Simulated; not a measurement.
# The vacancy V_S in ZnS (F-43m) at charge 0, part 2 of 2

One charge state (0) of a vacancy in ZnS (F-43m), run in a cell of 36 host atoms with 1 S taken out.

Plane-wave PAW DFT, r2SCAN; relaxation and single points of a defect supercell.

So far: Set-up; Geometry, r2SCAN.

### Step 3. Single point on the relaxed structure

Level of this step: plane-wave PAW DFT, r2SCAN; single point of a neutral defect supercell on the structure relaxed with r2SCAN; PAW set soft_1.

Defect states can disperse in a cell of this size, so the energy is taken again at a 2×2×2 shifted mesh, on the relaxed structure. This run also reports how far each state near the gap is spread.

The sampling is now a 2×2×2 shifted mesh.

File q0.point/input.yaml:

```yaml
crystal:
  checkpoint: "../q0.relax.run"
  host: checkpoint
basis:
  ecutwfc: 500
  xc_grid: 2
hamiltonian:
  xc: r2scan
  pseudopotentials: { kind: paw, paw: { folder: soft_1 } }
kpoints:
  mp_grid: { grid: [2, 2, 2], shift: [0.5, 0.5, 0.5] }
scf:
  occupations: { method: fermi_dirac, width: 0.01 }
  max_iter: 60
output:
  forces: true
  eigenvalues: true
  charged_corrections:
    epsilon: 6.09
    static_epsilon: 9.21
    defect_position: [0.375, 0.583333, 0.583333]
  eigenstates: { localisation: true }
  populations: true
  band_densities: [{ bands: [v1, v1] }, { bands: [c1, c1] }]
  write_density: true
  write_potential: true
  volumetric_format: npy
  elf: true
checkpoint:
  read: "../q0.relax.run"
  write: "../q0.point.run"
  compress: false
  write_wavefunctions: false
  write_every: 100000
```

Run with:

```console
$ dft run input.yaml --threads 4 --pin off --max-ram 7536MiB --backend cpu --events-out ev --progress --plain --runs-dir out
```

Numbers of over 12 decimals in the logs are rounded to 6 here.

Output:

```text
[...]
crystal.checkpoint: the structure is that of <dir>, a `relax` run, at its step 11: its result, under r2scan at a charge of 0 e; 35 atoms read, 0 with a starting moment; crystal.structure_sha256 for this input is
[...]
Crystal: 35 atoms, lattice volume = 704.785 Å³
Basis set: ecut = 500 eV, 17901 PW (Γ), exchange–correlation on 120×180×180 points (8 copies of the dense FFT grid, shifted against one another)
Bands: 194, of which v1, the nominal top of the filled ones, is band 159 counted from 1 (158 counted from 0)
Symmetry: 1 space group operations
[...]
k-points: 4 of 8 (time reversal used)
[...]
SCF iter   7: F=-75292.370883 eV  HF=-75292.370883 eV  |F-HF|=6.32e-8  |Δ(HF+E_count)|=   3.03e-7  Δρ=3.62e-6  dr2=7.78e-8  dr2_τ=2.30e-9  ethr=3.14e-11  ⟨swp⟩=16.2  Hψ=8198  notcnv=0
SCF 1 converged in 7 iterations: F = -75292.370883 eV  dr2 = 7.78e-8
[...]
SCF converged after 7 iterations
Free energy (F): -75292.370883 eV
[...]
Internal energy: -75292.370883 eV  (E = F + TS)
E sigma→0 (E₀):  -75292.370883 eV
Fermi energy:    6.658314 eV
[...]
--- Forces (eV/Å), atoms counted from 1 ---
  atom   1  Zn     0.00251727    -0.01206253    -0.00934187
  atom   2  S      0.02347592     0.00378229     0.00456990
  [... 3 atoms left out ...]
  atom   6  S      0.04536787     0.01523115     0.01001091
  [... 6 atoms left out ...]
  atom  13  S      0.05086049     0.00381356     0.01922498
  [... 2 atoms left out ...]
  atom  16  Zn     0.02538000     0.01195317     0.00790936
  [... 4 atoms left out ...]
  atom  21  S     -0.02076439     0.06030651     0.07019571
  [... 3 atoms left out ...]
  atom  25  S     -0.02912816     0.07486267     0.07270546
  [... 2 atoms left out ...]
  atom  28  Zn     0.01947099    -0.03322658     0.06273107
  atom  29  S     -0.00687371    -0.04186868     0.00456248
  [... 2 atoms left out ...]
  atom  32  Zn     0.01845088     0.06469177    -0.03337184
  atom  33  S     -0.00934479     0.00256911    -0.03766331
  atom  34  Zn     0.03324947     0.01654770     0.01810176
  [... 1 atom left out ...]
  max |Σ_I F_I| component: 5.24e-4 eV/Å
--- Band table (eV) ---
[...]
[... further k-points left out ...]
--- Löwdin populations: 35 sites ---
  site symbol       q [e]
     0     Zn     10.6769
     1      S      7.1300
  [... 3 atoms left out ...]
     5      S      7.1350
  [... 6 atoms left out ...]
    12      S      7.1352
  [... 2 atoms left out ...]
    15     Zn     11.0531
  [... 4 atoms left out ...]
    20      S      7.1299
  [... 3 atoms left out ...]
    24      S      7.1297
  [... 2 atoms left out ...]
    27     Zn     10.9159
    28      S      7.1369
  [... 2 atoms left out ...]
    31     Zn     10.9226
    32      S      7.1372
    33     Zn     10.7290
  [... 1 atom left out ...]
  spilling = 0.011210 (of n_electrons = 318.000000)
--- Band densities, each state counted as filled ---
  window                                       electrons  max residual (eV)  cut levels
  bands: [v1, v1]                               2.000000             3.4e-9           0
  bands: [c1, c1]                               2.000000             1.8e-4           0
```

The job ended after 72 s (4 threads of Arm Neoverse V1, shared host; peak memory 3.4 GiB).

In the SCF lines HF is the Harris–Foulkes energy and dr2 the Hartree energy of the density residual, in eV; the loop may stop once dr2 is under the threshold and the program's other checks hold. Hψ counts applications of the Hamiltonian.

Under r2SCAN at a 2×2×2 shifted mesh the largest force component on this structure is 0.14 eV/Å, so it isn't at rest in these settings.

From eigenstates.tsv, first k-point; energies on the run's zero. The participation number counts the atoms that a state is spread over, of 35; bands count from 0.

```csv
spin,band,energy (eV),occupation,participation,largest share on,share
both,153,4.535,2.00,21.1,S19,0.10
both,154,4.632,2.00,21.6,S13,0.09
both,155,4.710,2.00,22.5,S25,0.08
both,156,4.999,2.00,25.8,S13,0.07
both,157,5.060,2.00,18.8,Zn16,0.13
both,158,5.149,2.00,23.0,S31,0.08
both,159,8.441,0.00,14.4,Zn16,0.14
both,160,8.617,0.00,8.1,Zn32,0.22
both,161,8.862,0.00,14.6,Zn34,0.15
both,162,8.965,0.00,23.3,Zn34,0.13
both,163,9.558,0.00,29.4,Zn34,0.07
```

Under r2SCAN at the first k-point of a 2×2×2 shifted mesh, the highest filled state is spread over 23 of 35 atoms, and the lowest empty one, 3.29 eV above it, is spread over 14 of 35 atoms.

Valence electrons by atom (Löwdin), nearest atoms first, with the excess over far atoms of the same element, which can also hold differences between inequivalent host sites (the log counts sites from 0):

```csv
atom,distance from the centre (Å),electrons,excess
Zn16,1.73,11.053,0.372
Zn32,1.95,10.923,0.242
Zn28,1.96,10.916,0.235
Zn34,2.79,10.729,0.048
S29,3.65,7.137,0.004
S21,3.66,7.130,-0.003
S33,3.66,7.137,0.004
S25,3.66,7.130,-0.004
```

Smooth density of the highest filled band in the bc plane at fractional x = 0.375, through the centre, with atoms of S within 0.45 Å of it.

Ten steps, logarithmic in the rise over the least value, from '_' (0.000 Å⁻³) to '@' (0.058 Å⁻³), each cell a mean:
```
____..--++##%%##++::....__..::==********++::....::--**####++--..
::..__::==**####======--......--++++====++==::__..::==****----==
++--..__..--==--==####++--..__..--++++++**++--..____..----==**##
**==::______..--**####**--..____..--==++**++==::______..::==**##
++--::______..::==++++==--..........::--====--::..______..::==++
::::..____....::::--::::--========----::::::::::......______..::
::::::::::--------::__::==**####****++==--::....::::::::::..__..
..::--==++********==..::++**##%%%%####**++==::....--==++====--..
::..--==**%%%%######++::++**##@@@@@@%%####++==--::--++****++++==
==::::==**%%@@##**%%##==--**%%@@@@@@@@@@%%##++==::::==****--++**
**==..::==**%%%%**##%%**--==**%%@@@@@@@@@@%%**++--::::==++==++##
++==::..::==++******##**==::==**%%@@@@@@@@@@##**==::..::--==++**
--::..____..::--====++==--....--**##%%@@@@%%%%##++::____..::--==
....____________....::::::..__..::==**########**++::..____......
______..::::::..__________..::--==----==++++++++==::------::..__
______::==++++==::..______..--++**##**++--::....::==++****==::..
______::==******==--::______::++##%%%%%%##==::..::==**%%##++--::
--..__..--++**++--====::____::==******##%%**==------++**++--====
++--..__..::----==****==..__..--**%%%%####**++--::::::----**####
**==::______..--++****++::____::==**%%@@%%**++--....__..--++####
++==::..______..--======::..____::==++####**==::________..--++**
----::......____....::::..______....::======--::__________..::--
....::::------::____________..::----::::::::::....::----::..__..
__..::--++****++--__________::--++++++==::..::::::--++**++--..__
```
Columns run along b (11.4 Å), rows up along c (11.4 Å). Atoms in or near the plane, at fractional coordinates: S at (0.25, 0.25), S at (0.25, 0.58), S at (0.26, 0.91), S at (0.58, 0.25), S at (0.59, 0.92), S at (0.91, 0.26), S at (0.92, 0.58), S at (0.92, 0.92).

Smooth density of the lowest empty band in the bc plane at fractional x = 0.375, through the centre, with atoms of S within 0.45 Å of it.

Ten steps, logarithmic in the rise over the least value, from '0' (0.01 × 1e-2 Å⁻³) to '9' (4.67 × 1e-2 Å⁻³), each cell a mean:
```
34555544220000013334323322133320
11332243344100025544531111233232
21000367765201114676763100235433
21000257764123332356553100123432
11100123431456554444321100001121
33210110035788876556665421000012
44420232146789987666777641121013
45542356435778998766777763145323
45554467753678998755567764366642
34555676675478998643456664467543
33444567555346777655666654356643
22333455544334566678888765334542
01222233320123455789999876421121
01221112210122334689999986431000
11111001111112223467778886420000
01111001111111113444667775213200
01111222332111113566435552355530
22211243232111234557752111577432
44321134322111235676774201477534
65543112332001224566554211245425
67654321111111123455431000000035
77766532111111223345543210000146
67777653211112222344554432110135
56777654210011111333444432122113
```
Columns run along b (11.4 Å), rows up along c (11.4 Å). Atoms in or near the plane, at fractional coordinates: S at (0.25, 0.25), S at (0.25, 0.58), S at (0.26, 0.91), S at (0.58, 0.25), S at (0.59, 0.92), S at (0.91, 0.26), S at (0.92, 0.58), S at (0.92, 0.92).

Valence density in the bc plane at fractional x = 0.375, through the centre, with atoms of S within 0.45 Å of it. It is the smooth field of the valence electrons, not physical close to the nuclei.

Ten even steps from '_' (0.0 e/Å³) to '@' (2.7 e/Å³), each cell a mean:
```
..........::------::............--------::..______..::--------..
..________::--::::--::..______..----..::--::________..----..----
::________..::--::::--..________..::--::--::..________::--::::--
::____________::------..__________..::----::..__________..::----
..______________....::..______________........______________....
____________________....____________________..__________________
....________________..::--..________________....________________
......__..............==@@**::__________________........::....__
..______..::------::....==++::..__________________..::--------..
..________::--::..--::........______________________..----..::--
::__________::--::----..______________________________..--::::--
::____________..------..________________________________..::----
..______________........______________......________________....
..__________________....______________..==++::________________..
::..________________..::..____________..--@@##::______________..
::::..................::::........::......::--::......::::......
..........::------::............--------::....____..::--------..
..______..::--::::--::..______..----..::--::________::--::..----
..________..::--::----..________..----::--::..________::--::----
..____________::------..__________..::----::..__________..::--::
..______________........______________......________________....
..__________________....______________________________________..
::....______________..::..________________....________________..
::::....__............::::..__....::....__......____............
```
Columns run along b (11.4 Å), rows up along c (11.4 Å). Atoms in or near the plane, at fractional coordinates: S at (0.25, 0.25), S at (0.25, 0.58), S at (0.26, 0.91), S at (0.58, 0.25), S at (0.59, 0.92), S at (0.91, 0.26), S at (0.92, 0.58), S at (0.92, 0.92).

From the caveats of place-levels on the r2SCAN run of this state at a 2×2×2 shifted mesh, each cut to its opening words:

- charge 0: its displacements don't fall off away from the defect: farther atoms stand 0.073 Å off the host's places

### Step 4. What came out

```yaml
charge: 0
total_moment: none, the run has no spin polarisation
energy_gained_in_the_first_finished_relaxation_of_this_state_as_set_up: 0.78 eV, from the randomly displaced start
largest_displacement_from_the_ideal_sites: 0.63 Å
atoms_nearest_to_the_centre: Zn 1.73, Zn 1.95, Zn 1.96, Zn 2.79, S 3.65, S 3.66, S 3.66, S 3.66 Å
highest_filled_state_at_the_first_k_point: spread over 23 of 35 atoms
lowest_empty_state_at_the_first_k_point: 3.29 eV above it, spread over 14 of 35 atoms
```

What this shows: At charge 0 the cell relaxes by 0.78 eV from its start (a figure that depends in part on that start) in its first finished relaxation; after the last one (r2SCAN) atoms stand up to 0.63 Å from the ideal sites; at the first k-point the highest filled state is spread over 23 of 35 atoms and the lowest empty one lies 3.29 eV above it. place-levels (r2SCAN) holds charge 0 at 0 μB, and puts (+1/0) at 0.86 eV (no change of the lowest state) and (0/−1) at 2.54 eV above the valence top, with a gap of 2.70 eV. The energy fell by 0.784 eV from the randomly displaced start; against the sites as typed, Zn16 ends farthest off, by 0.63 Å, once the mean shift is taken out. Limits: the images are only 7.6 Å apart; r2SCAN makes the gap too small and tends to spread out bound carriers; force components of up to 0.14 eV/Å remain in a run at the final settings.

[Logs are printed without paths, hosts, clocks, repeated set-up lines and the standing remarks that a program may print on its own settings, such as how far it seeks lower states.]

[Hosts, paths, dates, database ids (printed as entryN), source tags and the programs' standing remarks are cut or masked in the printed files.]

[A defect's name tells the site on which it was built; relaxed atoms can leave that site.]

[For some hosts the program warned that the k-mesh of the response run may be too coarse for force constants and the static dielectric constant; such warnings are not shown here.]
